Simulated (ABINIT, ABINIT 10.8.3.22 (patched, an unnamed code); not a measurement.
## How the form of the self-energy moves the gap of WN2 (P-6m2)

Aim: compare treatments of exchange, screening and correlation for the gap of WN2 (P-6m2).

Calculated with ABINIT 10.8.3.22 (patched build); LDA and many-body steps on it, plane waves.

**1. Set-up**

It takes space group P-6m2 (No. 187, hexagonal). The conventional cell has a = 2.916 Å, b = 2.916 Å, c = 3.901 Å, α = 90.00°, β = 90.00°, γ = 120.00°. Nearest to W lie 6 N at 2.09 Å. Nearest to N lie 1 N at 1.42 Å and 3 W at 2.09 Å. Farther neighbours and most contacts between anions are not listed.

The cell and positions are those that the Materials Project relaxed with its own functionals (PBE, PBE+U or r2SCAN), kept fixed. Spin-orbit coupling is left out unless a step names it.

**2. Empty states on the mesh, 3×3×4 mesh, 62 bands**

This step: ABINIT 10.8.3.22 (patched build); DFT, LDA, plane waves, norm-conserving pseudopotentials.

The sums over transitions need many empty states on a uniform mesh; this step solves for them.

Input file run.abi:

```
acell 3*1.0 Angstrom
rprim 
  2.916411721865 -0.000000000017 0.000000000000
  -1.458205860918 2.525686639039 0.000000000000
  0.000000000000 0.000000000000 3.901108730000
ntypat 2
znucl 74 7
natom 3
typat 1 2 2
xred 
  0.666666666667 0.333333333333 0.500000000000
  0.000000000000 -0.000000000000 0.818249040000
  0.000000000000 -0.000000000000 0.181750960000
pp_dirpath "pseudos"
pseudos "W.upf, N.upf"
ecut 36
ngkpt 3 3 4
nshiftk 1
shiftk 0 0 0
kptopt 1
chksymbreak 0
iscf -2
irdden 1
istwfk *1
nband 62
nbdbuf 4
tolwfr 1e-09
nstep 60
prtvol 0
indata_prefix "in"
outdata_prefix "out"
tmpdata_prefix "tmp"
```

Started as:

```
abinit run.abi > log
```

Numbers of over 12 decimals in the logs are rounded to 6 here.

Log:

```text
.Version 10.8.3.22 of ABINIT. v10.8.2 released Aug 2026.

 Symmetries : space group P-6 m 2 (#187); Bravais hP (primitive hexag.)
[... echo of the input left out ...]
== DATASET  1 ==================================================================
-   mpi_nproc: 1, omp_nthreads: -1 (-1 if OMP is not activated)

--- !DatasetInfo
iteration_state: {dtset: 1, }
dimensions: {natom: 3, nkpt: 9, mband: 62, nsppol: 1, nspinor: 1, nspden: 1, mpw: 2041, }
cutoff_energies: {ecut:  36.0, pawecutdg:  -1.0, }
[...]
2.24477    2.28406    2.28406    2.40313    2.40313    2.46566    2.64390    2.64390
   2.65991    2.65991    2.67471    2.72413    2.74782    2.74782    2.74924    2.81685
   2.84790    2.93469    2.97208    2.99580    2.99580    3.05238
 prteigrs : prtvol=0 or 1, do not print more k-points.

== END DATASET(S) ==============================================================
================================================================================

 -outvars: echo values of variables after computation  --------
            nband          62
             nkpt           9
          spgroup         187
 [... the other variables as echoed above ...]

 Calculation completed.
```

The job ended after 26 s (1 MPI rank of Arm Neoverse V1, shared host; peak memory 0.07 GiB).

Numbers from this step:

* gap: 1.260 eV
* k of the valence top: 0.3333, 0.3333, 0.5
* k of the conduction bottom: 0.3333, 0.3333, 0
* least direct gap: 1.652 eV
* k points computed: 9
* lowest point of the top converged band, above the valence top: 63.8129 eV

On this mesh the gap is 1.260 eV.

The density comes from a self-consistent run that is not shown.

**3. Screening, 3×3×4 mesh, 31 bands, screening to 114.3 eV**

The RPA dielectric matrix is built and inverted for each q.

This step: RPA screening on LDA, plane waves, norm-conserving pseudopotentials.

run.abi: that of step 2 with these lines changed.

```diff
@@ -21,10 +21,11 @@
 chksymbreak 0
-iscf -2
-irdden 1
 istwfk *1
-nband 62
-nbdbuf 4
-tolwfr 1e-09
-nstep 60
-prtvol 0
+occopt 1
+irdwfk 1
+optdriver 3
+nband 31
+ecuteps 4.2
+inclvkb 2
+awtr 1
+symchi 1
 indata_prefix "in"
```

Started as:

```
abinit run.abi > log
```

Log:

```text
.Version 10.8.3.22 of ABINIT. v10.8.2 released Aug 2026.

 Symmetries : space group P-6 m 2 (#187); Bravais hP (primitive hexag.)
[... echo of the input left out ...]
== DATASET  1 ==================================================================
-   mpi_nproc: 1, omp_nthreads: -1 (-1 if OMP is not activated)

--- !DatasetInfo
iteration_state: {dtset: 1, }
dimensions: {natom: 3, nkpt: 9, mband: 31, nsppol: 1, nspinor: 1, nspden: 1, mpw: 2041, }
cutoff_energies: {ecut:  36.0, pawecutdg:  -1.0, }
electrons: {nelect:   2.40000000E+01, charge:   0.00000000E+00, occopt:   1.00000000E+00, tsmear:   1.00000000E-02, }

 SCREENING: Calculation of the susceptibility and dielectric matrices

 Based on a program developped by R.W. Godby, V. Olevano, G. Onida, and L. Reining.
 Incorporated in ABINIT by V. Olevano, G.-M. Rignanese, and M. Torrent.
.Using double precision arithmetic ; gwpc =  8

[... cell and pseudopotentials left out ...]
--------------------------------------------------------------------------------

 ==== K-mesh for the wavefunctions ====
 Number of points in the irreducible wedge :     9
[... list of points left out ...]
 Together with 12 symmetry operations and time-reversal symmetry
 yields    36 points in the full Brillouin Zone.

 ==== Q-mesh for the screening function ====
 Number of points in the irreducible wedge :     9
[... list of points left out ...]
 Together with 12 symmetry operations and time-reversal symmetry
 yields    36 points in the full Brillouin Zone.

 setmesh: FFT mesh size selected  =    18x   18x   27
          total number of points  =         8748

 vcoul_init : cutoff-mode = AUXILIARY_FUNCTION
 q-points for optical limit:   1
     1)      0.000010    0.000020    0.000030

- screening: taking advantage of time-reversal symmetry
- Maximum band index for partially occupied states nbvw = 12
- Remaining bands to be divided among processors   nbcw = 19
- Number of bands treated by each node ~19

 Number of electrons calculated from density =   24.0000; Expected =   24.0000
 average of density, n =  0.123765
 r_s =    1.2448
 omega_plasma =   33.9355 [eV]

 calculating chi0 at frequencies [eV] :
  1    0.000000E+00    0.000000E+00
  2    0.000000E+00    3.393554E+01

--------------------------------------------------------------------------------
  q-point number  1        q = ( 0.000000, 0.000000, 0.000000) [r.l.u.]
--------------------------------------------------------------------------------
[... chi0 elements left out ...]
 For q-point:  0.000010 0.000020 0.000030
  dielectric constant =  17.0061
  dielectric constant without local fields =  18.5633

  Average fulfillment of the sum rule on Im[epsilon] for q-point    1 :     38.05  [%]
[... wings left out ...]
  q-point number  2        q = ( 0.333333, 0.000000, 0.000000) [r.l.u.]
--------------------------------------------------------------------------------
[... chi0 elements left out ...]
  Average fulfillment of the sum rule on Im[epsilon] for q-point    2 :     57.15  [%]

 [... 7 further q-points ...]
```

It took 8.2 s on 1 MPI rank; peak memory 0.12 GiB.

This step gave:

```yaml
eps_infinity_with_local_fields_on_this_mesh_along_the_program_s_q_direction: 17.01
the_same_without_local_fields: 18.56
plasma_frequency: 33.94 eV
plane_waves_in_the_screening_matrix: 97
```

Local fields lower ε∞ by 8 %. On a Γ-centred mesh this coarse the value itself is usually too large, while a short band sum pulls it down.

**4. G0W0, Godby-Needs plasmon pole**

The self-energy is evaluated for the states that the input lists, and the levels follow from it, in one-shot runs by the linearised quasiparticle equation.

This step: G0W0 on LDA, plane waves, norm-conserving pseudopotentials.

run.abi: that of step 3 with these lines changed.

```diff
@@ -24,8 +24,19 @@
 irdwfk 1
-optdriver 3
+optdriver 4
 nband 31
+gwcalctyp 0
+ecutsigx 36
+symsigma 1
+nkptgw 3
+kptgw 
+  0.3333333333 0.3333333333 0.5000000000
+  0.3333333333 0.3333333333 0.0000000000
+  0.0000000000 0.0000000000 0.0000000000
+bdgw 
+  11 14
+  11 14
+  10 14
 ecuteps 4.2
-inclvkb 2
-awtr 1
-symchi 1
+irdscr 1
+ppmodel 1
 indata_prefix "in"
```

Started as:

```
abinit run.abi > log
```

Log:

```text
.Version 10.8.3.22 of ABINIT. v10.8.2 released Aug 2026.

 Symmetries : space group P-6 m 2 (#187); Bravais hP (primitive hexag.)
[... echo of the input left out ...]
== DATASET  1 ==================================================================
-   mpi_nproc: 1, omp_nthreads: -1 (-1 if OMP is not activated)

--- !DatasetInfo
iteration_state: {dtset: 1, }
dimensions: {natom: 3, nkpt: 9, mband: 31, nsppol: 1, nspinor: 1, nspden: 1, mpw: 2041, }
cutoff_energies: {ecut:  36.0, pawecutdg:  -1.0, }
electrons: {nelect:   2.40000000E+01, charge:   0.00000000E+00, occopt:   1.00000000E+00, tsmear:   1.00000000E-02, }

 SIGMA: Calculation of the GW corrections

 Based on a program developped by R.W. Godby, V. Olevano, G. Onida, and L. Reining.
 Incorporated in ABINIT by V. Olevano, G.-M. Rignanese, and M. Torrent.
.Using double precision arithmetic ; gwpc =  8

[... cell and pseudopotentials left out ...]
--------------------------------------------------------------------------------

 ==== K-mesh for the wavefunctions ====
 Number of points in the irreducible wedge :     9
[... list of points left out ...]
 Together with 12 symmetry operations and time-reversal symmetry
 yields    36 points in the full Brillouin Zone.

 ==== Q-mesh for screening function ====
 Number of points in the irreducible wedge :     9
[... list of points left out ...]
 Together with 12 symmetry operations and time-reversal symmetry
 yields    36 points in the full Brillouin Zone.

 vcoul_init : cutoff-mode = AUXILIARY_FUNCTION
 q-points for optical limit:   1
     1)      0.000010    0.000020    0.000030
 setmesh: FFT mesh size selected  =    25x   25x   40
          total number of points  =        25000

 Number of electrons calculated from density =   24.0000; Expected =   24.0000
 average of density, n =  0.123765
 r_s =    1.2448
 omega_plasma =   33.9355 [eV]

 === KS Band Gaps ===
  >>>> For spin  1
   Minimum direct gap =   1.6519 [eV], located at k-point      :   0.3333  0.3333  0.5000
   Fundamental gap    =   1.2604 [eV], Top of valence bands at :   0.3333  0.3333  0.5000
                                       Bottom of conduction at :   0.3333  0.3333  0.0000
 SIGMA fundamental parameters:
 PLASMON POLE MODEL  1
 number of plane-waves for SigmaX                 2041
 number of plane-waves for SigmaC and W             97
 number of plane-waves for wavefunctions          2041
 number of bands                                    31
 number of independent spin polarizations            1
 number of spinorial components                      1
 number of k-points in IBZ                           9
 number of q-points in IBZ                           9
 number of symmetry operations                      12
 number of k-points in BZ                           36
 number of q-points in BZ                           36
 number of frequencies for dSigma/dE                 9
 frequency step for dSigma/dE [eV]                0.25
 number of omega for Sigma on real axis              0
 max omega for Sigma on real axis  [eV]           0.00
 zcut for avoiding poles [eV]                     0.10

 EPSILON^-1 parameters (SCR file):
 dimension of the eps^-1 matrix on file             97
 dimension of the eps^-1 matrix used                97
 number of plane-waves for wavefunctions          2041
 number of bands                                    31
 number of q-points in IBZ                           9
 number of frequencies                               2
 number of real frequencies                          1
 number of imag frequencies                          1

 matrix elements of self-energy operator (all in [eV])

 Perturbative Calculation

--- !SelfEnergy_ee
iteration_state: {dtset: 1, }
kpoint     : [   0.333,    0.333,    0.500, ]
spin       : 1
KS_gap     :    1.652
QP_gap     :    2.063
Delta_QP_KS:    0.411
data: !SigmaeeData |
     Band     E0 <VxcDFT>   SigX SigC(E0)      Z dSigC/dE  Sig(E)    E-E0       E
       11  10.580 -15.275 -17.954   3.368   0.812  -0.232 -14.716   0.559  11.139
       12  14.224 -17.990 -18.782   2.222   0.810  -0.234 -16.832   1.158  15.382
       13  15.875 -17.786 -12.303  -3.559   0.816  -0.226 -16.217   1.569  17.445
       14  16.050 -17.592 -12.518  -2.988   0.819  -0.221 -15.884   1.708  17.759

--- !SelfEnergy_ee
iteration_state: {dtset: 1, }
kpoint     : [   0.333,    0.333,    0.000, ]
spin       : 1
KS_gap     :    2.046
QP_gap     :    2.841
Delta_QP_KS:    0.796
data: !SigmaeeData |
     Band     E0 <VxcDFT>   SigX SigC(E0)      Z dSigC/dE  Sig(E)    E-E0       E
       11  12.821 -16.371 -17.254   2.115   0.819  -0.221 -15.362   1.009  13.830
       12  13.438 -17.775 -20.404   3.698   0.800  -0.250 -16.920   0.855  14.293
[...]
--- !SelfEnergy_ee
iteration_state: {dtset: 1, }
kpoint     : [   0.000,    0.000,    0.000, ]
spin       : 1
KS_gap     :    2.511
QP_gap     :    3.170
Delta_QP_KS:    0.659
data: !SigmaeeData |
     Band     E0 <VxcDFT>   SigX SigC(E0)      Z dSigC/dE  Sig(E)    E-E0       E
[...]
12  13.045 -16.557 -17.248   1.988   0.819  -0.220 -15.494   1.063  14.108
       13  15.556 -17.597 -12.717  -2.771   0.817  -0.225 -15.875   1.722  17.278
       14  15.556 -17.597 -12.717  -2.771   0.817  -0.225 -15.875   1.722  17.278

== END DATASET(S) ==============================================================
================================================================================

 -outvars: echo values of variables after computation  --------
           etotal      0.0000000000E+00
            nband          31
             nkpt           9
          spgroup         187
 [... the other variables as echoed above ...]

 Calculation completed.
```

Run time: 4.9 s. Hardware: 1 MPI rank; peak memory 0.13 GiB.

This step gave:

| Item | Value |
| --- | --- |
| G0W0 gap on the points computed | 1.753 eV |
| starting gap on the mesh | 1.260 eV |
| k of the valence top | 0.3333, 0.3333, 0.5 |
| k of the conduction bottom | 0.3333, 0.3333, 0 |
| Z at the valence top | 0.81 |
| Z at the conduction bottom | 0.819 |
| least direct G0W0 gap on the computed points | 2.063 eV |

The gap on the mesh goes from 1.26 eV to 1.75 eV, a correction of +0.49 eV.

**5. G0W0, Hybertsen-Louie plasmon pole**

run.abi: that of step 4 with these lines changed.

```diff
@@ -40,3 +40,3 @@
 irdscr 1
-ppmodel 1
+ppmodel 2
 indata_prefix "in"
```

Started as:

```
abinit run.abi > log
```

Log:

```text
.Version 10.8.3.22 of ABINIT. v10.8.2 released Aug 2026.

 Symmetries : space group P-6 m 2 (#187); Bravais hP (primitive hexag.)
[... echo of the input left out ...]
== DATASET  1 ==================================================================
-   mpi_nproc: 1, omp_nthreads: -1 (-1 if OMP is not activated)

--- !DatasetInfo
iteration_state: {dtset: 1, }
dimensions: {natom: 3, nkpt: 9, mband: 31, nsppol: 1, nspinor: 1, nspden: 1, mpw: 2041, }
cutoff_energies: {ecut:  36.0, pawecutdg:  -1.0, }
electrons: {nelect:   2.40000000E+01, charge:   0.00000000E+00, occopt:   1.00000000E+00, tsmear:   1.00000000E-02, }

 SIGMA: Calculation of the GW corrections

 Based on a program developped by R.W. Godby, V. Olevano, G. Onida, and L. Reining.
 Incorporated in ABINIT by V. Olevano, G.-M. Rignanese, and M. Torrent.
.Using double precision arithmetic ; gwpc =  8

[... cell and pseudopotentials left out ...]
--------------------------------------------------------------------------------

 ==== K-mesh for the wavefunctions ====
 Number of points in the irreducible wedge :     9
[... list of points left out ...]
 Together with 12 symmetry operations and time-reversal symmetry
 yields    36 points in the full Brillouin Zone.

 ==== Q-mesh for screening function ====
 Number of points in the irreducible wedge :     9
[... list of points left out ...]
 Together with 12 symmetry operations and time-reversal symmetry
 yields    36 points in the full Brillouin Zone.

 vcoul_init : cutoff-mode = AUXILIARY_FUNCTION
 q-points for optical limit:   1
     1)      0.000010    0.000020    0.000030
 setmesh: FFT mesh size selected  =    25x   25x   40
          total number of points  =        25000

 Number of electrons calculated from density =   24.0000; Expected =   24.0000
[...]
number of plane-waves for wavefunctions          2041
 number of bands                                    31
 number of q-points in IBZ                           9
 number of frequencies                               2
 number of real frequencies                          1
 number of imag frequencies                          1

 matrix elements of self-energy operator (all in [eV])

 Perturbative Calculation

--- !SelfEnergy_ee
iteration_state: {dtset: 1, }
kpoint     : [   0.333,    0.333,    0.500, ]
spin       : 1
KS_gap     :    1.652
QP_gap     :    2.083
Delta_QP_KS:    0.431
data: !SigmaeeData |
     Band     E0 <VxcDFT>   SigX SigC(E0)      Z dSigC/dE  Sig(E)    E-E0       E
       11  10.580 -15.275 -17.954   3.200   0.857  -0.166 -14.829   0.446  11.026
       12  14.224 -17.990 -18.782   2.254   0.860  -0.163 -16.733   1.257  15.480
       13  15.875 -17.786 -12.303  -3.522   0.861  -0.161 -16.098   1.688  17.564
[...]
--- !SelfEnergy_ee
iteration_state: {dtset: 1, }
kpoint     : [   0.333,    0.333,    0.000, ]
spin       : 1
KS_gap     :    2.046
QP_gap     :    3.002
Delta_QP_KS:    0.957
data: !SigmaeeData |
     Band     E0 <VxcDFT>   SigX SigC(E0)      Z dSigC/dE  Sig(E)    E-E0       E
[...]
--- !SelfEnergy_ee
iteration_state: {dtset: 1, }
kpoint     : [   0.000,    0.000,    0.000, ]
spin       : 1
KS_gap     :    2.511
QP_gap     :    3.226
Delta_QP_KS:    0.715
data: !SigmaeeData |
     Band     E0 <VxcDFT>   SigX SigC(E0)      Z dSigC/dE  Sig(E)    E-E0       E
[...]
13  15.556 -17.597 -12.717  -2.754   0.863  -0.159 -15.763   1.834  17.390
       14  15.556 -17.597 -12.717  -2.754   0.863  -0.159 -15.763   1.834  17.390

== END DATASET(S) ==============================================================
================================================================================

 -outvars: echo values of variables after computation  --------
           etotal      0.0000000000E+00
            nband          31
             nkpt           9
          spgroup         187
 [... the other variables as echoed above ...]

 Calculation completed.
```

Elapsed: 5.3 s, on 1 MPI rank; peak memory 0.13 GiB.

This step gave:

```
G0W0 gap on the points computed              : 1.789 eV
starting gap on the mesh                     : 1.260 eV
k of the valence top                         : 0.3333, 0.3333, 0.5
k of the conduction bottom                   : 0.3333, 0.3333, 0
Z at the valence top                         : 0.86
Z at the conduction bottom                   : 0.864
least direct G0W0 gap on the computed points : 2.084 eV
```

Against G0W0 in ABINIT (3×3×4 mesh, 31 bands, screening to 114.3 eV, Godby-Needs plasmon pole), the gap moves by +0.036 eV.

**6. G0W0, von der Linden-Horsch plasmon pole**

run.abi: that of step 5 with these lines changed.

```diff
@@ -40,3 +40,3 @@
 irdscr 1
-ppmodel 2
+ppmodel 3
 indata_prefix "in"
```

Started as:

```
abinit run.abi > log
```

Log:

```text
.Version 10.8.3.22 of ABINIT. v10.8.2 released Aug 2026.

 Symmetries : space group P-6 m 2 (#187); Bravais hP (primitive hexag.)
[... echo of the input left out ...]
== DATASET  1 ==================================================================
-   mpi_nproc: 1, omp_nthreads: -1 (-1 if OMP is not activated)

--- !DatasetInfo
iteration_state: {dtset: 1, }
dimensions: {natom: 3, nkpt: 9, mband: 31, nsppol: 1, nspinor: 1, nspden: 1, mpw: 2041, }
cutoff_energies: {ecut:  36.0, pawecutdg:  -1.0, }
[...]
Band     E0 <VxcDFT>   SigX SigC(E0)      Z dSigC/dE  Sig(E)    E-E0       E
[...]
13  15.556 -17.597 -12.717  -2.730   0.854  -0.172 -15.762   1.835  17.391
       14  15.556 -17.597 -12.717  -2.730   0.854  -0.172 -15.762   1.835  17.391

== END DATASET(S) ==============================================================
================================================================================

 -outvars: echo values of variables after computation  --------
           etotal      0.0000000000E+00
            nband          31
             nkpt           9
          spgroup         187
 [... the other variables as echoed above ...]

 Calculation completed.
```

Elapsed: 3.5 s, on 1 MPI rank; peak memory 0.13 GiB.

Numbers from this step:

| Property | Result |
| --- | --- |
| G0W0 gap on the points computed | 1.764 eV |
| starting gap on the mesh | 1.260 eV |
| k of the valence top | 0.3333, 0.3333, 0.5 |
| k of the conduction bottom | 0.3333, 0.3333, 0 |
| least direct G0W0 gap on the computed points | 2.106 eV |

Against G0W0 in ABINIT (3×3×4 mesh, 31 bands, screening to 114.3 eV, Godby-Needs plasmon pole), the gap moves by +0.011 eV.

[end of part 1 of 2]

[Paths, hosts, dates, memory and timing lines, banners, echoed tables and standing remarks are left out of the program output.]

[Logs are printed without paths, hosts, clocks, repeated set-up lines and the standing remarks that a program may print on its own settings, such as how far it seeks lower states.]

[Runs of the session that timed out or met a known fault of the program may be left out.]

[Hosts, paths, dates, database ids (printed as entryN), source tags and the programs' standing remarks are cut or masked in the printed files.]

[G0W0 gaps are taken among the corrected bands and points alone; a level outside them can change the order at an edge.]

[Where the unnamed code stands beside ABINIT at settings called matched, ABINIT's density can come from a denser mesh and the files from another edition; pairs whose starting gaps differed by over 0.03 eV were left out, so agreement reads better than it is.]
